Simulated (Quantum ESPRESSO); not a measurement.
# Bands by layer and vacuum level of bilayer P, part 5 of 5

How far below the vacuum do the levels of bilayer P lie, and where along the normal do they sit?

Quantum ESPRESSO 7.5; DFT, PBEsol, plane waves, ultrasoft GBRV pseudopotentials, scalar-relativistic.

So far. Step 5 (Projected DOS and spectra): The DOS rests on a finite mesh, so a small value at the Fermi level is uncertain. At the Fermi level the DOS is 0.74 states/eV a cell, and on the broadened curves P 3p holds 85 % of the total there.

### Step 6. Bands by layer (continued)

A(k,E), total over k along the path and E. Zero: Fermi level.

Ten even steps from '_' (0.0 eV⁻¹) to '@' (8.0 eV⁻¹), each cell a mean:
```
==++++++--..::++::__::--++==____::++----__..--....==--++++==
__..::::------..==....++::--....==..==%%%%##----====**##--__
##++==**==..__::::--::--++--==++::..==..__......______..**##
::==++==========::..::..::****==..++::____________________..
______..::==--::::----....++%%%%%%--________________________
__________..----..__..::::..________________________________
____..__....____....________________________________________
..------..____......::__________________________________..__
==..__--::::........::--________________________..::==####**
--::..__==..______..::::--..____..============----::--....--
__--..::==++++--::....::--==----++==========--____--..______
--++**==::--==++--::..::--++**++--..________..====::--------
@@++--__________--::::::..--**++________________::--....--@@
..++##==..________::::::--==--==**..__________::::______++..
....::==++====::____..::::..____::++--______..--======**--..
--____::--==--====::::::__________::==--____----____..++==--
__....__::--::--++==..__..::::::..__::==++++--..____--::____
____..::::--==========----******##++--++****::____..==______
____________....::++--**==..____..==++==**++----::==..______
__________........::==________________..__..--::==--________
________--::::::..__....____________________..--::__________
______::..____________::____________________________________
```
Columns: k along the path (Å⁻¹) from 0 to 3.33; rows upwards: E (eV) from -7.7 to 2.50.

A(k,E), top over k along the path and E. Zero: Fermi level.

Ten even steps from '_' (0.01 eV⁻¹) to '@' (2.62 eV⁻¹), each cell a mean:
```
==++++++--..::++::__::--++==____--++----__..--....++==++====
__..::::------..==....++::::....==..++%%%%##----====++##--__
##++==**==..__::::==::--**--==++::..++..__......______..++##
..--++==========::..::..::**++==..++::____________________..
______..::----::::----::::==##%%%%--________________________
__________..----..__..::::..________________________________
____..__....____....________________________________________
..----::..____......::__________________________________..__
==..__--..::........::--________________________..::==##%%**
==::..__--..______....::--..____..--==========----::--....--
__--..::--====::........::==::--++==========--____--..______
==++**==::::--++--::..::--++****--..________..====::--==--==
@@++--__________--::::::..--**++________________::--....--@@
..++##++..________....::--==--==**..__________::::______++..
....::++++====::____..--::..____::++--______..----====**--..
--____::--==--====::::::__________::==--____--::____..++----
__....__::------++==..__..::--::..__::==++++--..____--::____
____......::------====----****##%%++--++****::____..==______
____________....::==--**==..____..==++==**++==----++..______
__________....__..::==________________..__..--::==::________
________--::::::..__....____________________..--::__________
______::..____________..____________________________________
```
Columns: k along the path (Å⁻¹) from 0 to 3.33; rows upwards: E (eV) from -7.7 to 2.50.

A(k,E), middle over k along the path and E. Zero: Fermi level.

Values in eV⁻¹, 12 rows by 16 columns, each cell a mean:
```
1.27 1.31 1.04 1.00 1.00 0.52 1.36 0.64 0.58 1.14 1.54 1.18 0.69 1.23 1.79 1.29
1.74 1.51 1.12 0.54 0.78 0.71 1.18 1.22 1.19 0.89 0.32 0.31 0.34 0.17 0.40 1.68
0.13 0.40 0.85 1.34 0.74 0.80 0.62 1.86 1.62 0.57 0.04 0.03 0.03 0.03 0.04 0.09
0.21 0.43 0.34 0.36 0.46 0.38 0.42 0.09 0.08 0.05 0.03 0.03 0.03 0.03 0.06 0.07
0.82 0.80 0.71 0.40 0.41 0.62 0.43 0.06 0.06 0.12 0.12 0.11 0.30 0.65 1.29 1.31
0.57 0.48 1.30 1.11 0.61 0.67 0.99 0.77 0.97 1.46 1.57 1.54 0.76 0.76 0.39 0.22
1.79 1.15 0.47 0.78 1.08 0.65 0.77 1.55 0.93 0.21 0.11 0.11 0.75 1.05 0.71 1.42
0.87 1.51 0.88 0.47 0.26 0.60 0.89 1.06 1.48 0.78 0.07 0.05 0.63 0.77 0.57 0.99
0.61 0.28 0.89 1.13 1.02 0.59 0.40 0.17 0.14 0.90 0.82 0.52 0.95 0.24 1.30 0.84
0.07 0.44 0.71 0.96 1.48 1.34 1.20 1.34 1.39 1.21 1.64 1.78 0.26 0.42 0.62 0.04
0.02 0.03 0.24 0.50 0.65 1.09 0.39 0.07 0.07 0.49 0.89 1.15 1.16 1.19 0.06 0.01
0.01 0.22 0.64 0.37 0.24 0.32 0.33 0.02 0.02 0.03 0.04 0.06 0.46 0.11 0.01 0.01
```
Columns: k along the path (Å⁻¹) from 0 to 3.33; rows upwards: E (eV) from -7.7 to 2.50.

Peaks of A(k,E) at the labelled points: for each region the eleven nearest the zero at most, each over 6 % of that point's highest, and the highest may be left out; weight and spread sum the levels within three half widths or 0.3 eV, so near peaks share levels. Peaks of the spectral function, the first 40 of 88 rows:

```csv
point,weight on,E (eV),A (1/eV),weight near the peak,rms spread of levels (eV)
X,total,-4.6,8.053,2,0
X,total,-3.3,14.72,6,0.122
X,total,-3.04,9.515,6,0.122
X,total,-1.72,8.453,2,0
X,total,-1.38,8.443,2,0
X,total,1.28,11.37,4,0.052
X,total,1.32,11.4,4,0.052
X,total,2.42,8.603,2,0
X,top,-4.6,2.53,0.628,0
X,top,-3.28,4.795,1.973,0.121
X,top,-3.04,3.274,1.973,0.121
X,top,-1.72,3.199,0.764,0
X,top,-1.38,2.725,0.639,0
X,top,1.34,3.857,1.198,0.049
X,top,2.42,2.229,0.503,0
X,middle,-4.6,3.112,0.773,0
X,middle,-3.3,5.702,2.182,0.122
X,middle,-3.04,3.104,2.182,0.122
X,middle,-1.72,2.259,0.519,0
X,middle,-1.38,3.232,0.779,0
X,middle,1.26,5.665,1.679,0.044
X,middle,2.42,4.391,1.054,0
Γ,total,-2.82,4.743,2,0.103
Γ,total,-2.62,5.031,3,0.207
Γ,total,-2.32,7.971,2,0.017
Γ,total,-1.26,4.111,1,0
Γ,total,0,4.681,2,0.108
Γ,total,0.2,4.977,3,0.196
Γ,total,0.46,4.814,2,0.132
Γ,total,0.82,6.282,2,0.047
Γ,total,1.82,4.47,2,0.132
Γ,total,2.08,4.5,2,0.132
Γ,top,-2.82,1.551,0.646,0.103
Γ,top,-2.62,1.571,0.925,0.204
Γ,top,-2.32,2.191,0.544,0.017
Γ,top,-1.26,1.404,0.343,0
Γ,top,0,1.437,0.636,0.108
Γ,top,0.2,1.623,0.905,0.191
Γ,top,0.46,1.349,0.602,0.132
Γ,top,0.86,2.204,0.7,0.047
```

States with weight above 0.08 nearest the zero at X of the zone, within the window kept, -7.8 to 2.6 eV (levels that the program groups as degenerate share a row):

| E (eV) | weight, total | weight, top | weight, middle |
| --- | --- | --- | --- |
| -4.60 | 2.00 | 0.63 | 0.77 |
| -3.32 | 2.00 | 0.53 | 1.00 |
| -3.27 | 2.00 | 0.75 | 0.54 |
| -3.04 | 2.00 | 0.69 | 0.64 |
| -1.72 | 2.00 | 0.76 | 0.52 |
| -1.38 | 2.00 | 0.64 | 0.78 |
| 1.25 | 2.00 | 0.39 | 1.28 |
| 1.35 | 2.00 | 0.81 | 0.40 |
| 2.41 | 2.00 | 0.50 | 1.05 |

States with weight above 0.08 nearest the zero at Γ of the zone, within the window kept, -7.8 to 2.6 eV (levels that the program groups as degenerate share a row):

```
E (eV)  weight, total  weight, top  weight, middle
 -2.33           1.00         0.28            0.47
 -2.29           1.00         0.27            0.48
 -1.26           1.00         0.34            0.33
 -0.01           1.00         0.30            0.40
  0.20           1.00         0.33            0.36
  0.47           1.00         0.27            0.49
  0.79           1.00         0.32            0.39
  0.89           1.00         0.38            0.26
  1.82           1.00         0.36            0.29
  2.09           1.00         0.27            0.48
```

States with weight above 0.08 nearest the zero at Y of the zone, within the window kept, -7.8 to 2.6 eV (levels that the program groups as degenerate share a row):

| E (eV) | weight, total | weight, top | weight, middle |
| --- | --- | --- | --- |
| -5.55 | 2.00 | 0.74 | 0.55 |
| -5.40 | 2.00 | 0.64 | 0.78 |
| -3.46 | 2.00 | 0.46 | 1.15 |
| -3.44 | 2.00 | 0.69 | 0.64 |
| -2.93 | 2.00 | 0.84 | 0.34 |
| -2.59 | 2.00 | 0.56 | 0.91 |
| 0.54 | 2.00 | 0.74 | 0.54 |
| 0.65 | 2.00 | 0.54 | 1.00 |
| 0.95 | 2.00 | 0.48 | 1.09 |
| 1.25 | 2.00 | 0.79 | 0.44 |

States with weight above 0.08 nearest the zero at S of the zone, within the window kept, -7.8 to 2.6 eV (levels that the program groups as degenerate share a row):

```
E (eV)  weight, total  weight, top  weight, middle
 -6.08           4.00         1.14            1.80
 -5.37           4.00         1.38            1.31
 -2.13           4.00         1.24            1.57
  1.86           4.00         1.37            1.34
```

### Step 7. Results

```yaml
work_function: 4.38 eV
```

What this shows: The Fermi level of bilayer P lies 4.38 eV below the vacuum. At 21.2 eV the valence spectrum has its highest listed peaks within 10.8 eV at 1.9 eV (P 3p), 4.0 eV (P 3p), 5.7 eV (P 3p) and 10.0 eV (P 3p). At 1486.7 eV the valence spectrum has its highest listed peaks within 15.9 eV at 1.9 eV (P 3s), 4.1 eV (P 3p), 5.6 eV (P 3s), 10.0 eV (P 3s) and 13.0 eV (P 3s). The shell named is the one with most of the intensity, cross sections included, not always the one with most states there. In the main run, from 1486.7 eV towards hard X-rays the P 3s share grows by 19 points, as its cross section falls more slowly with photon energy than those of the shells it gains on. The in-plane lattice is the parent's, not this functional's own. Small or evenly spaced maxima in the DOS and spectra can be ripples of the k-mesh.

Measured cost of this study's runs, whether or not they are used above (P, 8 atoms, cutoff 544.2 eV), on shared hosts:

| program | run | level | k-mesh | hardware | wall time |
| --- | --- | --- | --- | --- | --- |
| Quantum ESPRESSO's pw.x | relaxation of atoms | PBEsol+D3(BJ) | 6×6×1 | 4 MPI ranks of Intel Xeon 6975P-C (Granite Rapids) | 4.6 min |
| Quantum ESPRESSO's pw.x | SCF | PBEsol | 6×8×1 | 4 MPI ranks of Intel Xeon 6975P-C (Granite Rapids) | 31 s |
| Quantum ESPRESSO's pp.x and average.x | post-processing | PBEsol | 6×8×1 | 1 thread of Intel Xeon 6975P-C (Granite Rapids) | 2.9 s |
| Quantum ESPRESSO's projwfc.x | projections | PBEsol | 6×8×1 | 4 MPI ranks of Intel Xeon 6975P-C (Granite Rapids) | 1.5 s |
| Quantum ESPRESSO's pw.x | bands at fixed density | PBEsol | – | 4 MPI ranks of Intel Xeon 6975P-C (Granite Rapids) | 86 s |

Each time is that of one step. Some steps read the files of earlier runs, which need not all be listed here.

[Logs are printed without paths, hosts, clocks, repeated set-up lines and the standing remarks that a program may print on its own settings, such as how far it seeks lower states.]

[Hosts, paths, dates, database ids (printed as entryN), source tags and the programs' standing remarks are cut or masked in the printed files.]

[Maps of the electrostatic potential energy from the unnamed code leave out the sawtooth potential of an applied field or a dipole correction, so their vacuum need not be flat; work functions include it.]
